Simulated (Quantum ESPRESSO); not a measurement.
## NaI (Fm-3m): what a setting does to the phonons

Wanted: convergence of the phonon frequencies of NaI (Fm-3m).

Method: DFT LDA, scalar-relativistic, plane waves, PseudoDojo norm-conserving pseudopotentials, in Quantum ESPRESSO 7.5.

## (1) Starting point

Symmetry: Fm-3m, No. 225, cubic system. Conventional cell: a = 6.473 Å, b = 6.473 Å, c = 6.473 Å, α = 90.00°, β = 90.00°, γ = 90.00°. Nearest to Na lie 6 I at 3.24 Å. I has 6 Na at 3.24 Å nearest. Farther neighbours and most contacts between anions are not listed.

## (2) A probe with smearing

Before anything dear is run, a loose run with smearing shows whether this is a metal and how far the cell is from rest.

probe.in reads:

```
 &control
    calculation='scf',
    prefix='x',
    outdir='./tmp',
    pseudo_dir='./pseudo',
    tprnfor=.true.,
    tstress=.true.,
    verbosity='high',
 /
 &system
    ibrav=2,
    celldm(1)=12.23181926,
    nat=2,
    ntyp=2,
    ecutwfc=88.0,
    occupations='smearing',
    smearing='gaussian',
    degauss=0.01,
 /
 &electrons
    conv_thr=1.0d-07,
    mixing_beta=0.7,
    electron_maxstep=100,
 /
ATOMIC_SPECIES
 Na     22.9898  Na.upf
 I     126.9045  I.upf
ATOMIC_POSITIONS crystal
 Na     0.000000000   0.000000000   0.000000000
 I      0.500000000   0.500000000   0.500000000
K_POINTS automatic
 6 6 6 0 0 0
```

Launch:

```console
$ OMP_NUM_THREADS=1 mpirun -n 8 pw.x -nk 8 -in probe.in > probe.out
```

The log of the run:

```text
[banners, grids, parts of the stress and lines that vanish by symmetry left out]
Program PWSCF v.7.5
     bravais-lattice index     =            2
     lattice parameter (alat)  =      12.2318  a.u.
[...]
kinetic-energy cutoff     =      88.0000  Ry
     charge density cutoff     =     352.0000  Ry
     scf convergence threshold =      1.0E-07
[...]
Exchange-correlation= SLA  PW   NOGX NOGC
                           (   1   4   0   0   0   0   0)
[...]
48 Sym. Ops., with inversion, found
[...]
(     0          1          0      )
                  (     0          0          1      )
[...]
(  0.0000000  1.0000000  0.0000000 )
                  (  0.0000000  0.0000000  1.0000000 )
[...]
(     1          0         -1      )
                  (     0          0         -1      )
[...]
(  0.0000000 -1.0000000  0.0000000 )
[...]
(     0          1         -1      )
                  (     0          1          0      )
[...]
( -1.0000000  0.0000000  0.0000000 )
                  (  0.0000000  1.0000000  0.0000000 )
[...]
number of k points=    16  Gaussian smearing, width (Ry)=  0.0100
[...]
End of self-consistent calculation
[...]
the Fermi energy is     4.0233 ev
!    total energy              =    -117.44288913 Ry
[...]
convergence has been achieved in   5 iterations
[...]
atom    1 type  1   force =     0.00000000    0.00000000    0.00000000
     atom    2 type  2   force =     0.00000000    0.00000000    0.00000000
[...]
Total force =     0.000000     Total SCF correction =     0.000000
[...]
total   stress  (Ry/bohr**3)                   (kbar)     P=      -16.30
[...]
XML data file, charge density, pseudopotentials, collected wavefunctions

   JOB DONE.
```

Run time: 5.1 s. Hardware: 8 MPI ranks of Intel Xeon at 2.70GHz, shared host.

This step gave:

| Property | Result |
| --- | --- |
| volume per atom | 33.90 Å³ |
| pressure | -1.630 GPa |
| gap on the k-mesh | 3.329 eV |

A gap of 3.3 eV opens on this mesh, so the crystal is taken as an insulator; the start stands at -1.6 GPa.

## (3) Relaxation

The harmonic expansion starts where the forces on the atoms vanish, and stress shifts the frequencies, so cell and atoms are relaxed with tight thresholds.

relax.in reads:

```
 &control
    calculation='vc-relax',
    prefix='x',
    outdir='./tmp',
    pseudo_dir='./pseudo',
    tprnfor=.true.,
    tstress=.true.,
    forc_conv_thr=2.0d-05,
    etot_conv_thr=1.0d-07,
    nstep=40,
 /
 &system
    ibrav=2,
    celldm(1)=12.23181926,
    nat=2,
    ntyp=2,
    ecutwfc=88.0,
    occupations='fixed',
    nbnd=10,
 /
 &electrons
    conv_thr=1.0d-11,
    mixing_beta=0.7,
    electron_maxstep=100,
 /
 &ions
 /
 &cell
    press_conv_thr=0.2,
 /
ATOMIC_SPECIES
 Na     22.9898  Na.upf
 I     126.9045  I.upf
ATOMIC_POSITIONS crystal
 Na     0.000000000   0.000000000   0.000000000
 I      0.500000000   0.500000000   0.500000000
K_POINTS automatic
 8 8 8 0 0 0
```

Launch:

```console
$ OMP_NUM_THREADS=1 mpirun -n 8 pw.x -nk 8 -in relax.in > relax.out
```

The log of the run:

```text
[banners, grids, parts of the stress and lines that vanish by symmetry left out]
[banner, memory and clock lines left out]
Program PWSCF v.7.5

[...]
kinetic-energy cutoff     =      88.0000  Ry
     charge density cutoff     =     352.0000  Ry
     scf convergence threshold =      1.0E-11
[...]
energy convergence thresh.=      1.0E-07
     force convergence thresh. =      2.0E-05
     press convergence thresh. =      2.0E-01
     Exchange-correlation= SLA  PW   NOGX NOGC
                           (   1   4   0   0   0   0   0)
[...]
48 Sym. Ops., with inversion, found
[...]
number of k points=    29
[...]
End of self-consistent calculation
[...]
highest occupied, lowest unoccupied level (ev):     1.5404    4.8699
!    total energy              =    -117.44290246 Ry
[...]
convergence has been achieved in  10 iterations
[...]
atom    1 type  1   force =     0.00000000    0.00000000    0.00000000
     atom    2 type  2   force =     0.00000000    0.00000000   -0.00000000
     Total force =     0.000000     Total SCF correction =     0.000000
[...]
total   stress  (Ry/bohr**3)                   (kbar)     P=      -16.19
[...]
number of bfgs steps    =   0
[...]
CELL_PARAMETERS (alat= 12.23181926)
[...]
ATOMIC_POSITIONS (crystal)
Na               0.0000000000        0.0000000000       -0.0000000000
I                0.5000000000        0.5000000000        0.5000000000
[...]
New effective cutoffs (rho, wfc):  353.41   88.48
[...]
End of self-consistent calculation
[...]
highest occupied, lowest unoccupied level (ev):     1.6061    4.9571
!    total energy              =    -117.44330368 Ry
[...]
convergence has been achieved in   7 iterations
[...]
atom    1 type  1   force =    -0.00000000   -0.00000000    0.00000000
     atom    2 type  2   force =     0.00000000    0.00000000   -0.00000000
     Total force =     0.000000     Total SCF correction =     0.000000
[...]
total   stress  (Ry/bohr**3)                   (kbar)     P=      -15.14
[...]
number of bfgs steps    =   1
[...]
WARNING: bfgs curvature condition failed, Theta= 0.860
[...]
CELL_PARAMETERS (alat= 12.23181926)
[...]
ATOMIC_POSITIONS (crystal)
Na               0.0000000000       -0.0000000000        0.0000000000
I                0.5000000000        0.5000000000        0.5000000000
[...]
New effective cutoffs (rho, wfc):  356.35   89.22
[...]
End of self-consistent calculation
[...]
highest occupied, lowest unoccupied level (ev):     1.7062    5.0902
!    total energy              =    -117.44384959 Ry
[...]
convergence has been achieved in   8 iterations
[...]
atom    1 type  1   force =     0.00000000    0.00000000    0.00000000
     atom    2 type  2   force =     0.00000000    0.00000000   -0.00000000
     Total force =     0.000000     Total SCF correction =     0.000000
[...]
total   stress  (Ry/bohr**3)                   (kbar)     P=      -13.46
[...]
number of bfgs steps    =   2
[...]
CELL_PARAMETERS (alat= 12.23181926)
[...]
ATOMIC_POSITIONS (crystal)
[...]
New effective cutoffs (rho, wfc):  360.84   90.34
[...]
End of self-consistent calculation
[...]
atom    2 type  2   force =     0.00000000    0.00000000   -0.00000000
     Total force =     0.000000     Total SCF correction =     0.000000
[...]
total   stress  (Ry/bohr**3)                   (kbar)     P=       -6.03
[...]
number of bfgs steps    =   4
[...]
CELL_PARAMETERS (alat= 12.23181926)
[...]
ATOMIC_POSITIONS (crystal)
[...]
New effective cutoffs (rho, wfc):  376.48   94.26
[...]
highest occupied, lowest unoccupied level (ev):     2.4115    6.0358
!    total energy              =    -117.44551563 Ry
[...]
convergence has been achieved in   8 iterations
[...]
atom    1 type  1   force =    -0.00000000    0.00000000   -0.00000000
     atom    2 type  2   force =    -0.00000000   -0.00000000    0.00000000
     Total force =     0.000000     Total SCF correction =     0.000000
[...]
total   stress  (Ry/bohr**3)                   (kbar)     P=        0.82
[...]
number of bfgs steps    =   5
[...]
CELL_PARAMETERS (alat= 12.23181926)
[...]
ATOMIC_POSITIONS (crystal)
[...]
New effective cutoffs (rho, wfc):  375.43   94.00
[...]
highest occupied, lowest unoccupied level (ev):     2.3740    5.9852
!    total energy              =    -117.44552014 Ry
[...]
convergence has been achieved in   7 iterations
[...]
atom    1 type  1   force =    -0.00000000   -0.00000000   -0.00000000
     atom    2 type  2   force =    -0.00000000    0.00000000   -0.00000000
     Total force =     0.000000     Total SCF correction =     0.000000
[...]
total   stress  (Ry/bohr**3)                   (kbar)     P=       -0.05
[...]
number of bfgs steps    =   6
[...]
CELL_PARAMETERS (alat= 12.23181926)
[...]
ATOMIC_POSITIONS (crystal)
[...]
New effective cutoffs (rho, wfc):  375.49   94.01
[...]
End of self-consistent calculation
[...]
highest occupied, lowest unoccupied level (ev):     2.3761    5.9881
!    total energy              =    -117.44552015 Ry
[...]
convergence has been achieved in   4 iterations
[...]
atom    1 type  1   force =     0.00000000    0.00000000   -0.00000000
     atom    2 type  2   force =    -0.00000000   -0.00000000    0.00000000
     Total force =     0.000000     Total SCF correction =     0.000000
[...]
total   stress  (Ry/bohr**3)                   (kbar)     P=       -0.00
[...]
bfgs converged in   8 scf cycles and   7 bfgs steps
[...]
End of BFGS Geometry Optimization
     Final enthalpy           =    -117.4455201530 Ry
     File ./tmp/x.bfgs deleted, as requested
[...]
CELL_PARAMETERS (alat= 12.23181926)
[...]
ATOMIC_POSITIONS (crystal)
Na               0.0000000000       -0.0000000000        0.0000000000
I                0.5000000000        0.5000000000        0.5000000000
[...]
Final scf calculation at the relaxed structure.
[...]
kinetic-energy cutoff     =      88.0000  Ry
     charge density cutoff     =     352.0000  Ry
     scf convergence threshold =      1.0E-13
[...]
press convergence thresh. =      2.0E-01
     Exchange-correlation= SLA  PW   NOGX NOGC
                           (   1   4   0   0   0   0   0)
[...]
48 Sym. Ops., with inversion, found
[...]
number of k points=    29
[...]
c_bands:  1 eigenvalues not converged
     c_bands:  1 eigenvalues not converged
[...]
End of self-consistent calculation
[...]
highest occupied, lowest unoccupied level (ev):     2.3761    5.9881
!    total energy              =    -117.44550307 Ry
[...]
convergence has been achieved in  10 iterations
[...]
atom    1 type  1   force =     0.00000000    0.00000000   -0.00000000
     atom    2 type  2   force =     0.00000000    0.00000000   -0.00000000
     Total force =     0.000000     Total SCF correction =     0.000000
[...]
total   stress  (Ry/bohr**3)                   (kbar)     P=        0.01
[...]
XML data file, charge density, pseudopotentials, collected wavefunctions
```

Run time: 60 s. Hardware: 8 MPI ranks; 8 min of CPU time.

Step by step:

```tsv
step	energy less that of the first step (eV)	largest force (eV/Å)	pressure (GPa)	volume (Å³)
1	0.0000	0.0000	-1.62	67.80
2	-0.0055	0.0000	-1.51	67.24
3	-0.0129	0.0000	-1.35	66.41
4	-0.0222	0.0000	-1.07	65.17
5	-0.0318	0.0000	-0.60	63.35
6	-0.0356	0.0000	0.08	61.16
7	-0.0356	0.0000	-0.01	61.41
8	-0.0356	0.0000	0.00	61.40
9	-0.0354	0.0000	0.00	61.40
```

```tsv
conventional cell, symmetrised	before	after	change
a (Å)	6.473	6.262	-3.3 %
b (Å)	6.473	6.262	-3.3 %
c (Å)	6.473	6.262	-3.3 %
volume (Å³/atom)	33.90	30.70	-9.4 %
```

The relaxed structure:

```xyz
2
Lattice="-3.1311 0.0000 3.1311 0.0000 3.1311 3.1311 -3.1311 3.1311 0.0000" Properties=species:S:1:pos:R:3 pbc="T T T"
Na    0.0000    0.0000    0.0000
I    -3.1311    3.1311    3.1311
```

The last row of the table of steps is pw.x's closing run on a basis chosen anew for the final cell, so its energy can jump.

This step gave:

```yaml
volume_per_atom: 30.70 Å³
pressure: 0.001 GPa
gap_on_the_k_mesh: 3.612 eV
```

The volume changes by -9.4 % from the cell with which this run began.

## (4) Self-consistent run for the response

The response is built on this ground state, so it is converged far tighter than an energy would need. With a gap, occupations are fixed, which also allows the response to an electric field.

scf.in reads:

```
 &control
    calculation='scf',
    prefix='x',
    outdir='./tmp',
    pseudo_dir='./pseudo',
    tprnfor=.true.,
    tstress=.true.,
 /
 &system
    ibrav=2,
    celldm(1)=11.83403079,
    nat=2,
    ntyp=2,
    ecutwfc=88.0,
    occupations='fixed',
    nbnd=10,
 /
 &electrons
    conv_thr=1.0d-12,
    mixing_beta=0.7,
    electron_maxstep=100,
 /
ATOMIC_SPECIES
 Na     22.9898  Na.upf
 I     126.9045  I.upf
ATOMIC_POSITIONS crystal
 Na     0.000000000   0.000000000   0.000000000
 I      0.500000000   0.500000000   0.500000000
K_POINTS automatic
 8 8 8 0 0 0
```

Launch:

```console
$ OMP_NUM_THREADS=1 mpirun -n 8 pw.x -nk 8 -in scf.in > scf.out
```

The log of the run:

```text
[banners, grids, parts of the stress and lines that vanish by symmetry left out]
[banner, memory and clock lines left out]
Program PWSCF v.7.5

[...]
kinetic-energy cutoff     =      88.0000  Ry
     charge density cutoff     =     352.0000  Ry
     scf convergence threshold =      1.0E-12
[...]
Exchange-correlation= SLA  PW   NOGX NOGC
                           (   1   4   0   0   0   0   0)
[...]
48 Sym. Ops., with inversion, found
[...]
number of k points=    29
[...]
End of self-consistent calculation
[...]
highest occupied, lowest unoccupied level (ev):     2.3761    5.9881
!    total energy              =    -117.44550307 Ry
[...]
convergence has been achieved in  10 iterations
[...]
atom    1 type  1   force =     0.00000000    0.00000000    0.00000000
     atom    2 type  2   force =    -0.00000000    0.00000000   -0.00000000
     Total force =     0.000000     Total SCF correction =     0.000000
[...]
total   stress  (Ry/bohr**3)                   (kbar)     P=        0.01
[...]
XML data file, charge density, pseudopotentials, collected wavefunctions
```

It took 9.4 s on 8 MPI ranks.

The cell stands at 0.001 GPa, close enough for phonons.

(Part 1 of 8 ends here.)

[Host names and launcher messages were left out of these logs when they were recorded.]

[Logs are printed without paths, hosts, clocks, repeated set-up lines and the standing remarks that a program may print on its own settings, such as how far it seeks lower states.]

[Hosts, paths, dates, database ids (printed as entryN), source tags and the programs' standing remarks are cut or masked in the printed files.]
